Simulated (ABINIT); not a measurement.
InP (F-43m), treated twice.

```xyz
2
Lattice="0.0000 2.9343 2.9343 2.9343 0.0000 2.9343 2.9343 2.9343 0.0000" Properties=species:S:1:pos:R:3 pbc="T T T"
In    0.0000    0.0000    0.0000
P     1.4672    1.4672    1.4672
```

The cell and positions come from the Crystallography Open Database and are kept as given unless a step says otherwise.

The first (ABINIT, G0W0 on LDA, norm-conserving files, 4×4×4 mesh, 256 bands, screening to 244.9 eV, Godby-Needs plasmon pole) moved the gap on the mesh from 0.46 eV to 1.31 eV.

Question: What gap does the second give (ABINIT, evGW0 on LDA, norm-conserving files, 4×4×4 mesh, 256 bands, screening to 244.9 eV, Godby-Needs plasmon pole, carried to self-consistency)?

1.41 eV, that is +0.10 eV from the first. Updating the levels in G widens the gap a little.

The 4×4×4 mesh is coarse for this cell, which bears on the long-range parts of exchange and screening.

On this mesh the RPA ε∞ passes 90, more than nearly any semiconductor shows; a coarse mesh does this where one point with a narrow direct gap carries much weight. The screening is then too strong, and the G0W0 gap should not be taken as the material's.

Measured cost of this study's runs, whether or not they are used above (ABINIT, LDA, InP, 2 atoms, cutoff 33 Ha), all on 4 MPI ranks of Arm Neoverse V1, shared host:

| run | k-mesh | bands | screening cutoff | frequencies | runs | wall time |
| --- | --- | --- | --- | --- | --- | --- |
| SCF | 6×6×6 | – | – | – | 1 | 13 s |
| states at fixed density | 4×4×4 | 264 | – | – | 1 | 53 s |
| screening | 4×4×4 | 256 | 9 Ha | plasmon pole | 1 | 2.4 min |
| G0W0 self-energy | 4×4×4 | 256 | 9 Ha | plasmon pole | 1 | 1.9 min |
| evGW0 self-energy, one cycle | 4×4×4 | 256 | 9 Ha | plasmon pole | 4 | 21 min each |

Each time is that of one step. Some steps read the files of earlier runs, which need not all be listed here.

[Paths, hosts, dates, memory and timing lines, banners, echoed tables and standing remarks are left out of the program output.]

[Logs are printed without paths, hosts, clocks, repeated set-up lines and the standing remarks that a program may print on its own settings, such as how far it seeks lower states.]

[Runs of the session that timed out or met a known fault of the program may be left out.]

[Hosts, paths, dates, database ids (printed as entryN), source tags and the programs' standing remarks are cut or masked in the printed files.]

[G0W0 gaps are taken among the corrected bands and points alone; a level outside them can change the order at an edge.]

[Where the unnamed code stands beside ABINIT at settings called matched, ABINIT's density can come from a denser mesh and the files from another edition; pairs whose starting gaps differed by over 0.03 eV were left out, so agreement reads better than it is.]
